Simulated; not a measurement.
**GaP (F-43m) under uniaxial strain along [001]**

Aim: how do the optical modes of GaP (F-43m) shift and split under this strain?

Main program and level: unnamed code; DFT LDA, scalar-relativistic, plane waves, PAW; PAW set soft_1.

## (1) Starting point

Symmetry: F-43m, No. 216, cubic system. Conventional cell: a = 5.451 Å, b = 5.451 Å, c = 5.451 Å, α = 90.00°, β = 90.00°, γ = 90.00°. Nearest to P lie 4 Ga at 2.36 Å. Nearest to Ga lie 4 P at 2.36 Å. Farther neighbours are not listed.

## (2) Bringing the structure to rest

Harmonic phonons are second derivatives at a point where the forces vanish, and they are wanted at zero stress, so atoms and cell are relaxed first.

Contents of input.yaml:

```yaml
crystal:
  lattice:
    - [0.0, 2.72525, 2.72525]
    - [2.72525, 0.0, 2.72525]
    - [2.72525, 2.72525, 0.0]
  atoms:
    - { symbol: P, position: [0.75, 0.75, 0.75] }
    - { symbol: Ga, position: [0.0, 0.0, 0.0] }
kpoints:
  mp_grid: { grid: [8, 8, 8] }
hamiltonian:
  xc: lda
  pseudopotentials: { kind: paw, paw: { folder: soft_1 }, xc_functional: pbe }
scf:
  occupations: { method: gaussian, width: 0.02 }
output:
  forces: true
  stress: true
  eigenvalues: true
  write_density: true
  write_potential: true
  elf: true
  volumetric_format: npy
relax:
  adjacent_minimum: "off"
  f_tol: 0.005
  max_steps: 80
  cell: { stress_tol: 0.05 }
```

On the command line:

```sh
> dft run input.yaml --threads 4 --pin off --max-ram 10240MiB --backend cpu --events-out ev --progress --plain --runs-dir out
```

Numbers of over 12 decimals in the logs are rounded to 6 here.

The program printed:

```text
Engine: dft, aarch64-unknown-linux-gnu
Pseudopotentials: kind: paw
Pseudopotential: P, paw, valence charge 5, recommended cutoff 420 eV (normal), soft_1/P.paw
Pseudopotential: Ga, paw, valence charge 13, recommended cutoff 420 eV (normal), soft_1/Ga.paw
Functional definition: SPW92
  exchange = slater_x
  correlation = pw_c
Crystal: 2 atoms, lattice volume = 40.481 Å³
Basis set: ecut = 420 eV, 749 PW (Γ)
Bands: 13, of which v1, the nominal top of the filled ones, is band 9 counted from 1 (8 counted from 0)
Symmetry: 24 space group operations
Space group: F-43m (ITA 216), of the structure as read, at distance tolerance 3.4e-5 Å
k-points: 29 of 512 (time reversal used)
Non-local potential: P, projectors of the file, l = 0: 2, l = 1: 2, l = 2: 1
Non-local potential: Ga, projectors of the file, l = 0: 2, l = 1: 2, l = 2: 3, l = 3: 1
PAW form: soft (Blöchl's): semilocal exchange-correlation on the pseudo side does not see the compensation charge
PAW frozen core: P, regenerated for the run's functional, and the local potential with it (the file was generated under x = pbe(κ = 0.804, μ = 0.219515), c = pbe(β = 0.066725))
PAW frozen core: Ga, regenerated for the run's functional, and the local potential with it (the file was generated under x = pbe(κ = 0.804, μ = 0.219515), c = pbe(β = 0.066725))
PAW one-centre angular grid: P, 110 points (default); XC on 64 Gauss nodes
PAW one-centre angular grid: Ga, 590 points (default); XC on 64 Gauss nodes
Initial density: superposition of atomic densities (chi_scale 0.1, normalization cell, long waves kept (reshape's long-wave potential 0.00 eV rms))
Initial wavefunctions: pseudopotential atomic-orbital guess
Functional: x = slater, c = lda
SCF iter   1: F=—  HF=-4433.942967 eV  |F-HF|=—  |Δ(HF+E_count)|=         —  Δρ=4.35e-2  dr2=6.37e-1  ethr=3.10e-3  ⟨swp⟩=6.3  Hψ=2616  notcnv=0
preconditioner: auto → none  [insulator: Δε(μ)=1.791 eV  Ē_g=15.372 eV  σ=0.020 eV  W_gap=1.00  n_scr=14 (ndim 8)  ℏωp=24.8 eV  f_vac=0.000  D(μ)=0.00/eV (n_scr^D=0)  ε∞_Penn≈3.6]
SCF iter   2: F=—  HF=-4433.776778 eV  |F-HF|=—  |Δ(HF+E_count)|=   1.66e-1  Δρ=1.99e-2  dr2=9.03e-2  ethr=3.10e-3  ⟨swp⟩=2.1  Hψ=747  notcnv=0
SCF iter   3: F=—  HF=-4433.763041 eV  |F-HF|=—  |Δ(HF+E_count)|=   1.37e-2  Δρ=5.15e-3  dr2=1.12e-2  ethr=5.02e-4  ⟨swp⟩=3.1  Hψ=754  notcnv=0
SCF iter   4: F=—  HF=-4433.758810 eV  |F-HF|=—  |Δ(HF+E_count)|=   4.23e-3  Δρ=2.18e-3  dr2=6.88e-4  ethr=6.22e-5  ⟨swp⟩=3.0  Hψ=846  notcnv=0
SCF iter   5: F=—  HF=-4433.758506 eV  |F-HF|=—  |Δ(HF+E_count)|=   3.04e-4  Δρ=5.05e-4  dr2=4.02e-5  ethr=3.82e-6  ⟨swp⟩=2.0  Hψ=720  notcnv=0
SCF iter   6: F=—  HF=-4433.758506 eV  |F-HF|=—  |Δ(HF+E_count)|=   1.44e-7  Δρ=2.83e-5  dr2=1.86e-7  ethr=2.23e-7  ⟨swp⟩=2.4  Hψ=481  notcnv=0
SCF iter   7: F=-4433.758506 eV  HF=-4433.758506 eV  |F-HF|=1.69e-9  |Δ(HF+E_count)|=   8.58e-8  Δρ=5.83e-6  dr2=6.75e-9  ethr=5.56e-10  ⟨swp⟩=10.4  Hψ=2962  notcnv=0
SCF 1 converged in 7 iterations: F = -4433.758506 eV  dr2 = 6.75e-9
  greatest PAW one-centre occupation: 0.994 electrons in one spin orbital (limit 2), on the Ga atom at site 1 (counted from 0), in its partial waves of l = 2
relax step   1: F+E_penalty+E_count = -4433.75850600 eV  Δ(F+E_penalty+E_count) = +0.000e0 eV  max|allowed force component| = 1.284e-16 eV/Å  Δτ_max = 0.0000 Å  P = -2.743 GPa  Ω = 40.481 Å³  (7 SCF iters, dr2 threshold 1.00e-7 eV, accepted)
Crystal: 2 atoms, lattice volume = 39.562 Å³
Initial density: handed on by an earlier stage of this run
Initial wavefunctions: those handed on with the density
iter 1 solved again at ethr=4.46e-6 eV; its pass at ethr=3.10e-3 eV (dr2=8.02e-4 eV) is discarded
SCF iter   1: F=—  HF=-4433.769372 eV  |F-HF|=—  |Δ(HF+E_count)|=         —  Δρ=1.26e-3  dr2=8.98e-4  ethr=4.46e-6  ⟨swp⟩=2.0  Hψ=2861  notcnv=0
preconditioner: auto → none  [insulator: Δε(μ)=1.470 eV  Ē_g=15.589 eV  σ=0.020 eV  W_gap=1.00  n_scr=14 (ndim 8)  ℏωp=25.0 eV  f_vac=0.002  D(μ)=0.00/eV (n_scr^D=0)  ε∞_Penn≈3.6]
SCF iter   2: F=—  HF=-4433.769085 eV  |F-HF|=—  |Δ(HF+E_count)|=   2.87e-4  Δρ=4.55e-4  dr2=8.34e-5  ethr=4.46e-6  ⟨swp⟩=2.0  Hψ=480  notcnv=0
SCF iter   3: F=—  HF=-4433.769068 eV  |F-HF|=—  |Δ(HF+E_count)|=   1.64e-5  Δρ=1.31e-4  dr2=6.36e-6  ethr=4.63e-7  ⟨swp⟩=2.5  Hψ=499  notcnv=0
SCF iter   4: F=—  HF=-4433.769067 eV  |F-HF|=—  |Δ(HF+E_count)|=   9.72e-7  Δρ=4.69e-5  dr2=4.50e-7  ethr=3.53e-8  ⟨swp⟩=2.0  Hψ=638  notcnv=0
SCF iter   5: F=-4433.769067 eV  HF=-4433.769067 eV  |F-HF|=1.07e-8  |Δ(HF+E_count)|=   1.73e-7  Δρ=1.41e-5  dr2=4.71e-8  ethr=1.11e-9  ⟨swp⟩=10.8  Hψ=3056  notcnv=0
SCF 2 converged in 5 iterations: F = -4433.769067 eV  dr2 = 4.71e-8
relax step   2: F+E_penalty+E_count = -4433.76906728 eV  Δ(F+E_penalty+E_count) = -1.056e-2 eV  max|allowed force component| = 4.452e-17 eV/Å  Δτ_max = 0.0000 Å  P = -0.860 GPa  Ω = 39.562 Å³  energy of the carried Pulay correction = +1.152e-4 eV  (5 SCF iters, dr2 threshold 2.00e-7 eV, accepted)
Crystal: 2 atoms, lattice volume = 39.156 Å³
iter 1 solved again at ethr=9.43e-7 eV; its pass at ethr=3.10e-3 eV (dr2=1.70e-4 eV) is discarded
SCF iter   1: F=—  HF=-4433.770216 eV  |F-HF|=—  |Δ(HF+E_count)|=         —  Δρ=5.77e-4  dr2=1.87e-4  ethr=9.43e-7  ⟨swp⟩=2.7  Hψ=2766  notcnv=0
preconditioner: auto → none  [insulator: Δε(μ)=1.438 eV  Ē_g=15.633 eV  σ=0.020 eV  W_gap=1.00  n_scr=14 (ndim 8)  ℏωp=25.2 eV  f_vac=0.002  D(μ)=0.00/eV (n_scr^D=0)  ε∞_Penn≈3.6]
SCF iter   2: F=—  HF=-4433.770157 eV  |F-HF|=—  |Δ(HF+E_count)|=   5.89e-5  Δρ=2.10e-4  dr2=1.74e-5  ethr=9.43e-7  ⟨swp⟩=2.0  Hψ=479  notcnv=0
SCF iter   3: F=—  HF=-4433.770154 eV  |F-HF|=—  |Δ(HF+E_count)|=   3.48e-6  Δρ=6.36e-5  dr2=1.51e-6  ethr=9.69e-8  ⟨swp⟩=2.2  Hψ=495  notcnv=0
SCF iter   4: F=-4433.770154 eV  HF=-4433.770154 eV  |F-HF|=1.87e-7  |Δ(HF+E_count)|=   2.53e-7  Δρ=2.49e-5  dr2=1.21e-7  ethr=1.11e-9  ⟨swp⟩=12.2  Hψ=3228  notcnv=0
SCF 3 converged in 4 iterations: F = -4433.770154 eV  dr2 = 1.21e-7
  Residual-converged pass: ⟨swp⟩=1.1  Hψ=495  notcnv=0  max |occ|·‖R‖ = 7.0e-9 eV (tolerance 1.0e-8 eV)  dr2=1.21e-7  dr2_onsite=1.26e-7  max |Δocc| = 0.0e0
relax step   3: F+E_penalty+E_count = -4433.77015352 eV  Δ(F+E_penalty+E_count) = -1.086e-3 eV  max|allowed force component| = 2.255e-17 eV/Å  Δτ_max = 0.0000 Å  P = +0.052 GPa  Ω = 39.156 Å³  energy of the carried Pulay correction = +1.669e-4 eV  (4 SCF iters, dr2 threshold 2.00e-7 eV, accepted)
[...]
relax step   4: F+E_penalty+E_count = -4433.77015442 eV  Δ(F+E_penalty+E_count) = -8.992e-7 eV  max|allowed force component| = 4.857e-17 eV/Å  Δτ_max = 0.0000 Å  P = +0.000 GPa  Ω = 39.178 Å³  energy of the carried Pulay correction = +1.640e-4 eV  (4 SCF iters, dr2 threshold 6.84e-9 eV, accepted)
Initial wavefunctions: pseudopotential atomic-orbital guess (no wavefunctions were taken with the density)
iter 1 solved again at ethr=1.52e-6 eV; its pass at ethr=3.10e-3 eV (dr2=2.74e-4 eV) is discarded
SCF iter   1: F=—  HF=-4433.769988 eV  |F-HF|=—  |Δ(HF+E_count)|=         —  Δρ=3.15e-5  dr2=1.18e-7  ethr=1.52e-6  ⟨swp⟩=2.7  Hψ=3592  notcnv=0
eigensolver tolerance schedule: the retry pair's looser diagonalisation over-reported the residual by 2323.61 of it (diagonalisation noise at an unbounded share of the residual, at the tolerance the schedule requests for it); recorded, not acted on — ethr = c·dr2/N_el stays at c = 1.0e-1
SCF iter   2: F=—  HF=-4433.769989 eV  |F-HF|=—  |Δ(HF+E_count)|=   5.36e-7  Δρ=2.52e-5  dr2=1.04e-7  ethr=6.55e-10  ⟨swp⟩=3.6  Hψ=814  notcnv=0
SCF iter   3: F=—  HF=-4433.769989 eV  |F-HF|=—  |Δ(HF+E_count)|=   1.38e-8  Δρ=6.19e-6  dr2=1.95e-8  ethr=5.78e-10  ⟨swp⟩=2.0  Hψ=636  notcnv=0
SCF iter   4: F=—  HF=-4433.769989 eV  |F-HF|=—  |Δ(HF+E_count)|=   1.97e-8  Δρ=8.57e-7  dr2=1.01e-10  ethr=1.08e-10  ⟨swp⟩=2.0  Hψ=636  notcnv=0
SCF iter   5: F=-4433.769989 eV  HF=-4433.769989 eV  |F-HF|=9.09e-13  |Δ(HF+E_count)|=  8.19e-12  Δρ=1.78e-7  dr2=5.12e-12  ethr=1.00e-12  ⟨swp⟩=7.7  Hψ=2069  notcnv=0
SCF 5 converged in 5 iterations: F = -4433.769989 eV  dr2 = 5.12e-12
relax step   5: F+E_penalty+E_count = -4433.76998868 eV  Δ(F+E_penalty+E_count) = +1.657e-4 eV  max|allowed force component| = 4.163e-17 eV/Å  Δτ_max = 0.0000 Å  P = -0.001 GPa  Ω = 39.178 Å³  stress off target by 1.13e-3 GPa  SCF on the basis re-selected at this cell (its energy is not comparable with the rows above)  (5 SCF iters)
basis re-selected at this cell: Δ(F+E_penalty+E_count) = +1.657e-4 eV, ΔP = -0.002 GPa vs the last step (what re-selecting the basis moved, of the pressure what is left beyond the Pulay correction that the steps carried, after the strain that the cell walked since its last selection, with what the two solves' SCF thresholds leave and, on support functions, any second-order correction that the steps lacked; it is no m [...]
SCF converged after 5 iterations
Free energy (F): -4433.769989 eV
Harris-Foulkes:  -4433.769989 eV  (|F-HF|=9.09e-13)
Internal energy: -4433.769989 eV  (E = F + TS)
E sigma→0 (E₀):  -4433.769989 eV
Fermi energy:    7.961660 eV
--- Per-component energies (eV) ---
  E_band       = -58.601960
  E_kinetic    = 182.113094
  E_local      = -1658.795357  (includes V_loc(G=0)·N_el)
  E_nonlocal   = -57.270870
  E_hartree    = 1006.425471
  E_xc         = -135.942082
  E_vxc        = -118.581420  (∫ρ·V_xc dr)
  E_paw        = -2445.114668  (= ΣΔE_a)
  E_vpaw       = -418.918163  (= ΣTr[D̂ρ^β])
  E_aug_tail   = -0.000182  (compensation charges beyond the density's cutoff)
  E_ewald      = -1327.031228
  E_core_change = 1.845833  (= ΣΔE_core)
  E_smearing   = -0.000000  (= −TS)
  E_closure    = 0.000000  (closes the sum)
  Σ components = -4433.769989   (vs F -4433.769989, Δ=0.00e0)
--- Forces (eV/Å), atoms counted from 1 ---
  atom   1  P      0.00000000    -0.00000000    -0.00000000
  atom   2  Ga    -0.00000000    -0.00000000    -0.00000000
  max |Σ_I F_I| component: 1.17e-16 eV/Å
--- Stress (GPa, compression-positive) ---
       -0.001126      -0.000000       0.000000
        0.000000      -0.001126       0.000000
        0.000000       0.000000      -0.001126
  P = ⅓ Tr σ = -0.0011 GPa (-0.011 kbar)
--- Band table (eV; the first three rows and the last of 29) ---
  k-point 0: bands = [... 5 lower, -5.5218, 7.2465, 7.2465, 7.2465, 9.1264, 11.0243, 11.0243, 11.0243]
  k-point 1: bands = [... 5 lower, -5.3106, 5.5643, 7.0000, 7.0000, 9.7031, 11.3918, 11.3918, 11.6614]
  k-point 2: bands = [... 5 lower, -4.7103, 3.2370, 6.5427, 6.5427, 9.3482, 11.9111, 11.9111, 13.5939]
  k-point 28: bands = [... 5 lower, -2.2607, 0.4620, 3.4688, 3.6118, 11.8454, 12.1517, 13.2438, 13.3036]
--- Relaxed structure (4 steps of the walk, 4 accepted, 1 SCFs on fresh bases) ---
  F+E_penalty+E_count = -4433.76998868 eV   max|allowed force component| = 4.163e-17 eV/Å   (the final SCF, on the basis selected at the relaxed cell)
  cell:  # Å, volume = 39.1785 Å³
    - [0, 2.695706, 2.695706]
    - [2.695706, 0, 2.695706]
    - [2.695706, 2.695706, 0]
  atoms:
    - { symbol: P, position: [0.75, 0.75, 0.75] }
    - { symbol: Ga, position: [0, 0, 0] }
```

The job ended after 3.4 s (4 threads of Arm Neoverse V1, shared host; peak memory 0.32 GiB; 12 s of CPU time).

Step by step:

| step | energy less that of the first step (eV) | largest force component (eV/Å) | pressure (GPa) | volume (Å³) |
| --- | --- | --- | --- | --- |
| 1 | 0.0000 | 0.0000 | -2.74 | 40.48 |
| 2 | -0.0106 | 0.0000 | -0.86 | 39.56 |
| 3 | -0.0116 | 0.0000 | 0.05 | 39.16 |
| 4 | -0.0116 | 0.0000 | 0.00 | 39.18 |
| 5* | -0.0115 | 0.0000 | 0.00 | 39.18 |

Relaxation steps marked * repeat the geometry before them on a plane-wave basis chosen anew for their cell, so energy and pressure can jump there.

Forces are held to the 24 operations that the run works with; a distortion that breaks them can't arise in this run.

| conventional cell, symmetrised | before | after | change |
| --- | --- | --- | --- |
| a (Å) | 5.451 | 5.391 | -1.1 % |
| b (Å) | 5.451 | 5.391 | -1.1 % |
| c (Å) | 5.451 | 5.391 | -1.1 % |
| volume (Å³/atom) | 20.24 | 19.59 | -3.2 % |

Final coordinates:

```cif
data_structure
_symmetry_space_group_name_H-M 'P 1'
_symmetry_Int_Tables_number 1
_cell_length_a 3.8123
_cell_length_b 3.8123
_cell_length_c 3.8123
_cell_angle_alpha 60.000
_cell_angle_beta 60.000
_cell_angle_gamma 60.000
_cell_volume 39.18
loop_
_atom_site_label
_atom_site_type_symbol
_atom_site_fract_x
_atom_site_fract_y
_atom_site_fract_z
_atom_site_occupancy
P1 P 0.75000 0.75000 0.75000 1
Ga2 Ga 0.00000 0.00000 0.00000 1
```

This step gave:

```yaml
pressure: -0.001126 GPa
gap_on_the_k_mesh: 1.430 eV
volume_per_atom: 19.59 Å³
```

ELF in the ac plane of a cell with a along [110], b along [-110] and c along [001] of the cube at fractional y = 0.000, with atoms of P and Ga within 0.2 Å of it. It is the smooth field of the valence electrons, not physical close to the nuclei.

Ten even steps from '_' (0.01) to '@' (0.88), each cell a mean:
```
__..::----------::..____::::--------::::__
..::::::..__..::::::..::::::..____..::::::
::::::..______..::::::::::..________..::::
::....__________....::::..____________..::
__________________________________________
________......________________....________
______::====--::__________..--====--..____
____::++##%%##++::______..==**%%%%**==..__
__::++##########++::__..--**########**--__
..==####--..--####==..::++##++....++##++::
--++%%%%::__::%%%%++----##@@**____**@@##--
::==%%@@##==##@@##==::--++@@@@++++@@@@++--
..::++%%@@%%@@%%==::....--##@@%%%%@@##--..
..__--++######++--__..__::==**####**==..__
```
Columns run along a (7.6 Å), rows up along c (5.4 Å), edges of the conventional cell, whose origin can differ from the input's. Atoms in or near the plane, at fractional coordinates: P at (0.75, 0.25), P at (0.25, 0.25), Ga at (0.50, 0.00), Ga at (0.00, 0.00).

Valence density in the ac plane of a cell with a along [110], b along [-110] and c along [001] of the cube at fractional y = 0.000, with atoms of P and Ga within 0.2 Å of it. It is the smooth field of the valence electrons, not physical close to the nuclei.

Values in e/Å³, 8 rows by 16 columns, each cell a mean:
```
10  1  0  0  0  0  1  6 10  1  0  0  0  0  1  6
 0  0  0  0  0  0  0  0  0  0  0  0  0  0  0  0
 0  0  0  0  0  0  0  0  0  0  0  0  0  0  0  0
 0  0  0  0  0  0  0  0  0  0  0  0  0  0  0  0
 0  0  0  0  0  0  0  0  0  0  0  0  0  0  0  0
 0  0  1  0  0  1  0  0  0  0  1  0  0  1  0  0
 1  0  1  1  1  1  1  0  1  0  1  1  1  1  1  0
19  2  0  0  0  0  1 11 19  2  0  0  0  0  1 11
```
Columns run along a (7.6 Å), rows up along c (5.4 Å), edges of the conventional cell, whose origin can differ from the input's. Atoms in or near the plane, at fractional coordinates: P at (0.75, 0.25), P at (0.25, 0.25), Ga at (0.50, 0.00), Ga at (0.00, 0.00).

Electrostatic potential energy in the ac plane of a cell with a along [110], b along [-110] and c along [001] of the cube at fractional y = 0.000, with atoms of P and Ga within 0.2 Å of it. With pseudopotentials it is smooth inside the atoms' cores, unlike the true potential.

Ten even steps from '_' (-42 eV) to '@' (28 eV), each cell a mean:
```
@@%%++**######**++%%@@@@****########****@@
**++**##########**++****++**########**++**
****##############********############****
##########################################
##########################################
##########################################
##########################################
########******##############********######
######++--::--++##########**==::::==**####
####**--______--**########++..____..++####
******--______--**********++..____..++****
++++**==..__..==**++++++**++--____--++**++
%%**++**++==++**++**%%%%++**++====++**++%%
@@%%++**********++@@@@@@##++********++##@@
```
Columns run along a (7.6 Å; values clipped at the 3rd and 97th percentile), rows up along c (5.4 Å), edges of the conventional cell, whose origin can differ from the input's. Atoms in or near the plane, at fractional coordinates: P at (0.75, 0.25), P at (0.25, 0.25), Ga at (0.50, 0.00), Ga at (0.00, 0.00).

In this step the volume went from 20.24 to 19.59 Å³/atom.

## (3) Tight relaxation

A first tight relaxation and response on 8×8×8 k points, not shown, drew a warning on the mesh, so the tight relaxation is repeated on 12×12×12 points.

Contents of input.yaml:

```yaml
crystal:
  lattice:
    - [0.0, 2.6957056917, 2.6957056917]
    - [2.6957056917, 0.0, 2.6957056917]
    - [2.6957056917, 2.6957056917, 0.0]
  atoms:
    - { symbol: P, position: [0.75, 0.75, 0.75] }
    - { symbol: Ga, position: [0.0, 0.0, 0.0] }
kpoints:
  mp_grid: { grid: [12, 12, 12] }
hamiltonian:
  xc: lda
  pseudopotentials: { kind: paw, paw: { folder: soft_1 }, xc_functional: pbe }
scf:
  occupations: { method: fixed }
output:
  forces: true
  stress: true
  eigenvalues: true
relax:
  adjacent_minimum: "off"
  f_tol: 0.001
  max_steps: 60
  cell: { stress_tol: 0.01 }
```

The program printed:

```text
[...]
Crystal: 2 atoms, lattice volume = 39.178 Å³
Basis set: ecut = 420 eV, 749 PW (Γ)
Bands: 13, of which v1, the nominal top of the filled ones, is band 9 counted from 1 (8 counted from 0)
Symmetry: 24 space group operations
[...]
k-points: 72 of 1728 (time reversal used)
[...]
k-point 71: bands = [... 5 lower, -2.2624, 0.4614, 3.4679, 3.6110, 11.8446, 12.1506, 13.2433, 13.3031]
--- Relaxed structure (1 steps of the walk, 1 accepted, 1 SCFs on fresh bases) ---
[...]
cell:  # Å, volume = 39.1785 Å³
    - [0.0, 2.6957056917, 2.6957056917]
    - [2.6957056917, 0.0, 2.6957056917]
    - [2.6957056917, 2.6957056917, 0.0]
  atoms:
    - { symbol: P, position: [0.750000, 0.750000, 0.750000] }
    - { symbol: Ga, position: [0.0, 0.0, 0.0] }
[key lines of the parts left out:]
SCF converged after 6 iterations
Free energy (F): -4433.772763 eV
Fermi energy:    7.244813 eV
P = ⅓ Tr σ = 0.0023 GPa (0.023 kbar)
```

Run time: 3 s. Hardware: 4 threads; peak memory 0.35 GiB; 11 s of CPU time.

Little changed from the start: no atom moved by 0.005 Å and no cell edge by 0.1 %.

This step gave:

| Quantity | Value |
| --- | --- |
| pressure | 0.002337 GPa |
| gap on the k-mesh | 1.387 eV |

The forces vanish by symmetry and the pressure is 0.002 GPa, within the tolerances set. The cell now holds 19.59 Å³/atom.

[end of part 1 of 3]

[Logs are printed without paths, hosts, clocks, repeated set-up lines and the standing remarks that a program may print on its own settings, such as how far it seeks lower states.]

[Hosts, paths, dates, database ids (printed as entryN), source tags and the programs' standing remarks are cut or masked in the printed files.]
